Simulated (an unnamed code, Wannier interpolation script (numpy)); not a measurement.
# NiPt: Hall response under strain

How sensitive is the Hall response of NiPt to the lattice?

Main program and level: unnamed code; PBE, plane waves, spinors with spin–orbit coupling; Wannier interpolation.

**1. Set-up**

Symmetry: P4/mmm, No. 123, tetragonal system. Conventional cell: a = 2.710 Å, b = 2.710 Å, c = 3.578 Å, α = 90.00°, β = 90.00°, γ = 90.00°. Nearest to Ni lie 8 Pt at 2.62 Å and 4 Ni at 2.71 Å. Nearest to Pt lie 8 Ni at 2.62 Å and 4 Pt at 2.71 Å. Farther neighbours are not listed.

Structure file:

```cif
data_structure
_symmetry_space_group_name_H-M 'P4/mmm'
_symmetry_Int_Tables_number 123
_cell_length_a 2.7099
_cell_length_b 2.7099
_cell_length_c 3.5783
_cell_angle_alpha 90.000
_cell_angle_beta 90.000
_cell_angle_gamma 90.000
_cell_volume 26.28
loop_
_atom_site_label
_atom_site_type_symbol
_atom_site_symmetry_multiplicity
_atom_site_Wyckoff_symbol
_atom_site_fract_x
_atom_site_fract_y
_atom_site_fract_z
_atom_site_occupancy
Ni1 Ni 1 d 0.50000 0.50000 0.50000 1
Pt1 Pt 1 a 0.00000 0.00000 0.00000 1
```

The cell is taken from the Materials Project. The cell comes from a database of computed structures and need not be a phase that has been made.

**2. The state with spin–orbit coupling, the unnamed code**

Anomalous and spin Hall currents need spin–orbit coupling here, so the states are spinors from the start. The run fixes the density and the energy scale for the windows of the Wannier step. With the coupling on, the direction of the moments lowers the symmetry and decides which components may be finite. A path through the zone is solved too, as a test for the model.

Starting order: parallel moments, majority spin along (0.00, 0.00, 1.00).

input.yaml

```yaml
crystal:
  lattice:
    - [2.7099397941, 0.0, 0.0]
    - [0.0, 2.7099397941, 0.0]
    - [0.0, 0.0, 3.57832]
  atoms:
    - { symbol: Ni, position: [0.5, 0.5, 0.5], spin: 1.0, spin_axis: [0.0, 0.0, 1.0] }
    - { symbol: Pt, position: [0.0, 0.0, 0.0] }
kpoints:
  mp_grid: { grid: [8, 8, 6] }
  band_path:
    path:
      - [0.0, 0.0, 0.0]
      - [0.0, 0.5, 0.0]
      - [0.5, 0.5, 0.0]
      - [0.0, 0.0, 0.0]
      - [0.0, 0.0, 0.5]
      - [0.0, 0.5, 0.5]
    npoints: 15
scf:
  occupations: { method: fermi_dirac, width: 0.05 }
  n_extra_bands: 18
  max_iter: 120
hamiltonian:
  xc: pbe
  pseudopotentials: { kind: nc_fr }
magnetization:
  noncollinear: true
  spin_orbit: true
basis:
  ecutwfc: 1070.0
output:
  write_bands: true
  eigenvalues: true
checkpoint:
  write: ck
```

Run with:

```bash
$ dft run input.yaml --threads 2 --pin off --max-ram 5120MiB --backend cpu --events-out ev --progress --plain --runs-dir out
```

Numbers of over 12 decimals in the logs are rounded to 6 here.

Log:

```text
Warning: basis.ecutwfc = 1070 eV is below the records' recommended 1333.357926 eV, and the density's cutoff is lower with it unless basis.ecutrho_ratio is high enough to keep the records' density cutoff: compare with a run at a higher cutoff
scf.n_extra_bands = 18 over 36 filled bands (N_el = 36.0): the run solves 54 bands
Engine: dft, aarch64-unknown-linux-gnu
Pseudopotentials: kind: nc_fr
[...]
k-point 0: bands = [... 32 lower, 20.9074, 20.9368, 21.0724, 21.6117, 21.6551, 22.0237, 24.0609, 24.0616, ... 14 higher]
  k-point 1: bands = [... 32 lower, 20.6395, 20.8057, 20.8178, 21.2413, 21.4870, 21.6947, 22.5776, 22.6033, ... 14 higher]
  k-point 2: bands = [... 32 lower, 20.0422, 20.1559, 20.4774, 20.4785, 20.5312, 20.7434, 21.0216, 21.1539, ... 14 higher]
  k-point 59: bands = [... 32 lower, 20.4120, 21.1737, 21.9307, 22.1967, 27.2290, 27.4522, 28.3763, 28.5252, ... 14 higher]
[key lines of the parts left out:]
SCF converged after 18 iterations
Magnetization: |M| = 1.0376 μB,  M = (-0.0000, +0.0000, +1.0376) μB
Free energy (F): -8124.935808 eV
Fermi energy:    21.197845 eV
```

Elapsed: 97 s, on 2 threads of Arm Neoverse V1, shared host; peak memory 0.69 GiB; 3.2 min of CPU time.

This step gave:

* Fermi energy: 21.20 eV
* magnetization: 1.038 μB

The run ends ferromagnetic, in the typed pattern.

The cutoff lies under the one recommended for these potentials, to save time; total energies need not be converged at it.

**3. Wannier functions**

The dense sums are done on a tight-binding model made from this coarse mesh. The frozen window covers the Fermi energy, where the model has to be best; the outer window reaches high to give the trial orbitals states to project on.

Trial orbitals: Ni 4s, Ni 4p, Ni 3d, Pt 6s, Pt 6p and Pt 5d (36 spinor functions). The windows are counted from the Fermi energy of the run before: outer to 44.7 eV above it, frozen to 3.0 eV.

input.yaml, the sections that differ from step 2:

```yaml
kpoints:
  mp_grid: { grid: [8, 8, 6] }
checkpoint:
  read: ck
  post_process_only: true
output:
  wannier:
    kmesh: [5, 5, 4]
    projections:
      - { species: Ni, l: s, shell: 4 }
      - { species: Ni, l: p, shell: 4 }
      - { species: Ni, l: d, shell: 3 }
      - { species: Pt, l: s, shell: 6 }
      - { species: Pt, l: p, shell: 6 }
      - { species: Pt, l: d, shell: 5 }
    seedname: w
    disentanglement: { window: [11.32, 65.88], frozen_window: [11.32, 24.2] }
# crystal, scf, hamiltonian, magnetization, basis: as in step 2
```

Log:

```text
[...]
Ni: the file doesn't list 4p, so it is added from the neutral free atom
Pt: the file doesn't list 6p, so it is added from the neutral free atom
[...]
Crystal: 2 atoms, lattice volume = 26.278 Å³
Basis set: ecut = 1070 eV, 2059 PW (Γ)
Bands: 54, of which v1, the nominal top of the filled ones, is band 36 counted from 1 (35 counted from 0)
Symmetry: 8 space group operations + 8 with time reversal
[...]
--- Band table (eV; the first three rows and the last of 60) ---
  k-point 0: bands = [... 32 lower, 20.9074, 20.9368, 21.0724, 21.6117, 21.6551, 22.0237, 24.0609, 24.0616, ... 14 higher]
  k-point 1: bands = [... 32 lower, 20.6395, 20.8057, 20.8178, 21.2413, 21.4870, 21.6947, 22.5776, 22.6033, ... 14 higher]
  k-point 2: bands = [... 32 lower, 20.0422, 20.1559, 20.4774, 20.4785, 20.5312, 20.7434, 21.0216, 21.1539, ... 14 higher]
  k-point 59: bands = [... 32 lower, 20.4120, 21.1737, 21.9307, 22.1967, 27.2290, 27.4522, 28.3763, 28.5252, ... 14 higher]
[key lines of the parts left out:]
Magnetization: |M| = 1.0376 μB,  M = (-0.0000, +0.0000, +1.0376) μB
Free energy (F): -8124.935808 eV
Fermi energy:    21.197845 eV
```

The job ended after 2.5 min (2 threads; peak memory 1.3 GiB; 5 min of CPU time).

The run warns that some states missed the solver's threshold; the test on the path below shows whether that reached the model.

The run wrote the overlaps, projections and energies for the next step.

**4. Berry-phase sums**

The Berry curvature peaks sharply where spin–orbit coupling splits states near the Fermi energy, so the sum is repeated on finer meshes, and a temperature smooths the occupation step.

A script picks the subspace from the projections, lowers the spread by a short descent, and takes spin and orbital operators from the orthonormalised projections. Pairs of states closer than 0.02 eV are damped in the spin and orbital sums (the key broadening serves the optics alone). Meshes are rounded to multiples of the Wannier mesh, and the results are averaged over the point group, which imposes its zeros and equalities. The tops of the windows are set anew from the energies on the Wannier mesh. Vectors are given as (σ_yz, σ_zx, σ_xy). The axis is that of the majority spin, which the programs print as a positive magnetization (up less down electrons); the magnetic moment of electrons points against their spin, so papers that count along it give the other sign.

berry.in

```
seed = w
model = projections
fermi_energy = 21.19785
temperature = 300
threads = 2
electrons = 20
moments = -0.000 0.000 0.715  0.000 -0.000 0.296
meshes = 20 20 16  40 40 32  55 55 44
reduce_mesh = true
outer_window = 11.32 65.07
frozen_window = 11.32 24.20
subspace_iterations = 15
spread_steps = 150
start = atomic
broadening = 0.2
plane = -0.5 -0.0 -0.5  1 0 0  0 0 1
plane_points = 61
node_window = 0.2
node_mesh = 14
tight_binding_limit = true
bands_file = bands.tsv
path = 0 0 0  0 0.5 0  0.5 0.5 0  0 0 0  0 0 0.5  0 0.5 0.5
check_window = 1.5
```

Run with:

```bash
$ python berry.py berry.in
```

Log:

```text
Wannier interpolation of Berry-phase quantities

 bands 86, functions 36, k-points 100 (5 5 4), neighbours 6
 states in the outer window: 62 to 69; frozen: 20 to 24
 subspace: Omega_I = 23.7391 A^2 after 15 iterations; least singular value of the projections 6.58e-02; spread descent 58 steps; share on the trial orbitals 0.9894
 total spread 38.3862 A^2
   n      centre (A)                     spread (A^2)
   1    1.3549    1.3550    1.7893     1.3065
   2    1.3550    1.3548    1.7892     1.3131
   3    1.3550    1.3550    1.7890     1.5880
   4    1.3550    1.3550    1.7891     1.6102
   5    1.3550    1.3550    1.7892     1.5363
   6    1.3550    1.3550    1.7892     1.5412
[...]
sums are averaged over 16 operations of the point group (8 with time reversal)
 Fermi level of the model for 20 electrons at 300 K: 21.1995 eV (+2 meV from the typed one)

 bands on the path within 1.5 eV of the Fermi level: miss against the run's own, r.m.s. 19.1 meV, largest 157 meV (1395 levels)
 model ready after 19 s

 anomalous Hall conductivity at the Fermi level (S/cm)
   mesh            T = 0: yz          zx          xy    |  T: yz          zx          xy       seconds   points summed
   20   20   16          0.0         0.0      1168.9  |         0.0         0.0      1143.4       9.8      6400
   40   40   32          0.0         0.0      1293.3  |         0.0         0.0      1228.4      11.2      7500
   55   55   44          0.0         0.0      1121.9  |         0.0         0.0      1168.2      18.5     12600
 mesh 20 20 16: spin Hall z:xy x:yz y:zx    1736.8    2367.9    2125.9; orbital     829.3     767.7     809.9; Nernst   0.000   0.000  -1.620
 mesh 40 40 32: spin Hall z:xy x:yz y:zx    1740.1    2314.9    2045.4; orbital     886.9     565.9     837.4; Nernst   0.000   0.000  -0.943
 mesh 55 55 44: spin Hall z:xy x:yz y:zx    1713.0    2247.3    2118.3; orbital     868.6     511.1     853.6; Nernst   0.000   0.000  -1.229
 without the off-diagonal position elements, mesh 40 40 32, at T:         0.0         0.0      1230.9
 largest part removed by the averaging on the shifted mesh 20 20 16 (noise of model and mesh): ahc 43, shc 166, ohc 258

 at the Fermi level, T = 300 K: states below 20.000, density of states 3.004 /eV a cell
 anomalous Nernst conductivity yz zx xy (A/(m K)):     0.000     0.000    -1.229
 plasma energies xx yy zz (eV):    5.731    5.731    5.113
 spin moment of the model (muB):    0.000    0.000    0.998
 orbital moment about the atoms (muB):   0.0000   0.0000   0.1095
 spin Hall conductivity ((hbar/e) S/cm); rows current, columns field
   x         0.0        0.0        0.0
             0.0        0.0     2247.3
             0.0    -2118.3        0.0
   y         0.0        0.0    -2247.3
             0.0        0.0        0.0
          2118.3        0.0        0.0
   z         0.0     1713.0        0.0
         -1713.0        0.0        0.0
             0.0        0.0        0.0
 orbital (atom-centred) Hall conductivity ((hbar/e) S/cm); rows current, columns field
   x         0.0        0.0        0.0
             0.0        0.0      511.1
             0.0     -853.6        0.0
   y         0.0        0.0     -511.1
             0.0        0.0        0.0
           853.6        0.0        0.0
   z         0.0      868.6        0.0
          -868.6        0.0        0.0
             0.0        0.0        0.0
[...]
curvature map on 61 x 61 points: largest |Omega| x y z (A^2)      992.2        0.0      576.6

 touching points of neighbouring bands within 0.2 eV: 40 found (13 s; the search isn't exhaustive)
    k (fractional)              lower band  E-EF (eV)  Chern number
  -0.5000  -0.5000   0.1001       16       0.006 line or unresolved
   0.0171   0.2148   0.4337       21      -0.128 line or unresolved
   0.2148   0.0171   0.4337       21      -0.128 line or unresolved
   0.3626  -0.1278   0.0000       21       0.065 line or unresolved
  -0.1278   0.3626   0.0000       21       0.065 line or unresolved
  -0.3335  -0.3518   0.0000       19      -0.149 line or unresolved
  -0.5000   0.0000  -0.2805       20       0.111       +1
   0.0000   0.5000  -0.2805       20       0.111       +1
   0.0866  -0.3456   0.0000       21      -0.025 line or unresolved
  -0.3456   0.0866   0.0000       21      -0.025 line or unresolved
   0.0000   0.5000   0.4972       19      -0.109       +1
   0.5000   0.0000   0.4972       19      -0.109       +1
  -0.0628  -0.3373   0.0000       21      -0.068 line or unresolved
  -0.3373  -0.0628   0.0000       21      -0.068 line or unresolved
   0.2444   0.0054  -0.5000       23       0.165 line or unresolved
   0.0054   0.2444   0.5000       23       0.165 line or unresolved
   0.3709   0.3781   0.0000       20       0.127 line or unresolved
  -0.3286   0.4334   0.0000       18      -0.008 line or unresolved
   0.4334  -0.3286   0.0000       18      -0.008 line or unresolved
  -0.0543  -0.3348   0.0000       21      -0.081 line or unresolved
  -0.3348  -0.0543   0.0000       21      -0.081 line or unresolved
  -0.4800   0.0151  -0.5000       20      -0.019 line or unresolved
   0.0151  -0.4800   0.5000       20      -0.018 line or unresolved
   0.1494   0.3719   0.0000       21       0.117 line or unresolved
   0.3719   0.1494   0.0000       21       0.117 line or unresolved
   0.0318  -0.2099   0.5000       23       0.181 line or unresolved
  -0.2099   0.0318  -0.5000       23       0.181 line or unresolved
   0.0000   0.5000   0.2805       20       0.111       -1
   0.5000   0.0000   0.2805       20       0.111       -1
   0.3279  -0.0209   0.0000       21      -0.116 line or unresolved
  -0.0209   0.3279   0.0000       21      -0.116 line or unresolved
  -0.2148   0.0171   0.4337       21      -0.128 line or unresolved
   0.0171  -0.2148   0.4337       21      -0.128 line or unresolved
   0.3329   0.0472   0.0000       21      -0.091 line or unresolved
   0.0472   0.3329   0.0000       21      -0.091 line or unresolved
   0.0106   0.3269   0.0000       21      -0.121 line or unresolved
   0.3269   0.0106   0.0000       21      -0.121 line or unresolved
   0.0000   0.0000  -0.2632       22       0.103       -1
  -0.5000   0.0000  -0.4972       19      -0.109       -1
   0.0000  -0.5000  -0.4972       19      -0.109       -1

 done after 84 s
```

Run time: 85 s. Hardware: 2 threads; peak memory 0.43 GiB.

The model follows the run's bands within 1.5 eV of the Fermi energy to 19 meV r.m.s. and 157 meV at worst, inside the 50 and 400 meV that were set as limits.

On the meshes from coarse to fine the Hall conductivity along the spin axis at 300 K reads 1143, 1228 and 1168 S/cm. The last step changes it by about 5 %.

On the meshes from coarse to fine the spin Hall component z:xy at 300 K reads 1737, 1740 and 1713 (hbar/e) S/cm. The last step changes it by about 2 %, so at the Fermi energy the sum has settled for this model.

T = 300 K, mesh [55, 55, 44]. The anomalous Hall conductivity, xy by shift of the Fermi energy, zero at the neutral filling:

shift of the Fermi energy (eV), anomalous Hall conductivity, xy (S/cm) and a bar from the least value:
```
    -1.50        399 ######################
    -1.35       -330 ##################
    -1.20       -139 ###################
    -1.05       -269 ##################
    -0.95      -1127 #############
    -0.80      -2595 #####
    -0.65      -3378 
    -0.50      -2141 #######
    -0.35      -1445 ###########
    -0.20       -209 ###################
    -0.05       1065 ##########################
     0.00       1168 ###########################
     0.05       1238 ###########################
     0.20       1722 ##############################
     0.35       1482 #############################
     0.50       1026 ##########################
     0.65        492 #######################
     0.80        289 ######################
     0.95        204 #####################
     1.05        184 #####################
     1.20        150 #####################
     1.35        139 #####################
     1.50        147 #####################
```

T = 300 K, mesh [55, 55, 44]. Table of spin Hall conductivity, z:xy by shift of the Fermi energy, zero at the neutral filling:

shift of the Fermi energy (eV), spin Hall conductivity, z:xy ((hbar/e) S/cm) and a bar from the least value:
```
    -1.50       -317 
    -1.40       -116 ###
    -1.30       -130 ###
    -1.20        -71 ####
    -1.10       -263 #
    -1.00       -187 ##
    -0.90        438 ###########
    -0.80        984 ###################
    -0.65       1362 #########################
    -0.55       1439 ##########################
    -0.45       1551 ###########################
    -0.35       1676 #############################
    -0.25       1582 ############################
    -0.15       1476 ##########################
    -0.05       1625 #############################
     0.00       1713 ##############################
     0.05       1721 ##############################
     0.15       1598 ############################
     0.25       1458 ##########################
     0.35       1195 ######################
     0.45       1023 ####################
     0.55        884 ##################
     0.65        772 ################
     0.80        603 ##############
     0.90        526 ############
     1.00        472 ############
     1.10        439 ###########
     1.20        401 ###########
     1.30        357 ##########
     1.40        307 #########
     1.50        243 ########
```

**5. The state with spin–orbit coupling, the unnamed code**

The cell is changed (axial strain -0.020, counted from the unstrained cell), and the chain is run anew.

Starting order: parallel moments, majority spin along (0.00, 0.00, 1.00).

The cell differs from the one that the last finished run ended in (a 2.710 → 2.737 Å, b 2.710 → 2.737 Å, c 3.578 → 3.507 Å).

input.yaml, the sections that differ from step 3:

```yaml
crystal:
  lattice:
    - [2.73745258, 0.0, 0.0]
    - [0.0, 2.73745258, 0.0]
    - [0.0, 0.0, 3.5067536]
  atoms:
    - { symbol: Ni, position: [0.5, 0.5, 0.5], spin: 1.0, spin_axis: [0.0, 0.0, 1.0] }
    - { symbol: Pt, position: [0.0, 0.0, 0.0] }
kpoints:
  mp_grid: { grid: [8, 8, 6] }
  band_path:
    path:
      - [0.0, 0.0, 0.0]
      - [0.0, 0.5, 0.0]
      - [0.5, 0.5, 0.0]
      - [0.0, 0.0, 0.0]
      - [0.0, 0.0, 0.5]
      - [0.0, 0.5, 0.5]
    npoints: 15
output:
  write_bands: true
  eigenvalues: true
checkpoint:
  write: ck
# scf, hamiltonian, magnetization, basis: as in step 3
```

Run with:

```bash
$ dft run input.yaml --threads 2 --pin off --max-ram 5120MiB --backend cpu --events-out ev --progress --plain --runs-dir out
```

Log:

```text
[...]
Crystal: 2 atoms, lattice volume = 26.278 Å³
Basis set: ecut = 1070 eV, 2083 PW (Γ)
Bands: 54, of which v1, the nominal top of the filled ones, is band 36 counted from 1 (35 counted from 0)
Symmetry: 8 space group operations + 8 with time reversal
[...]
k-points: 60 of 384 (time reversal used)
[...]
k-point 0: bands = [... 32 lower, 20.8845, 20.9640, 21.0800, 21.6161, 21.6470, 22.0201, 24.5273, 24.5305, ... 14 higher]
  k-point 1: bands = [... 32 lower, 20.6805, 20.7712, 20.8054, 21.2357, 21.4652, 21.6695, 22.9678, 23.0009, ... 14 higher]
  k-point 2: bands = [... 32 lower, 20.2155, 20.2483, 20.3757, 20.4694, 20.7093, 20.8081, 20.9542, 21.1017, ... 14 higher]
  k-point 59: bands = [... 32 lower, 20.3936, 21.1149, 21.7583, 22.0308, 27.2214, 27.4448, 28.2294, 28.3732, ... 14 higher]
[key lines of the parts left out:]
SCF converged after 18 iterations
Magnetization: |M| = 1.0266 μB,  M = (-0.0000, -0.0000, +1.0266) μB
Free energy (F): -8124.926669 eV
Fermi energy:    21.186963 eV
```

It took 98 s on 2 threads; peak memory 0.69 GiB; 3.2 min of CPU time.

This step gave:

| Item | Value |
| --- | --- |
| Fermi energy | 21.19 eV |
| magnetization | 1.027 μB |

The run ends ferromagnetic, in the typed pattern.

[end of part 1 of 2]

[Logs and program files are shortened in this print: banners, set-up blocks, solver, clock and traceback lines can be left out without a mark of their own.]

[Logs are printed without paths, hosts, clocks, repeated set-up lines and the standing remarks that a program may print on its own settings, such as how far it seeks lower states.]

[Hosts, paths, dates, database ids (printed as entryN), source tags and the programs' standing remarks are cut or masked in the printed files.]

[Where a cell is said to come from a database of computed structures, the database is the Materials Project.]

[Lattice constants of own cells that a recipe calls measured were typed without a cited source.]
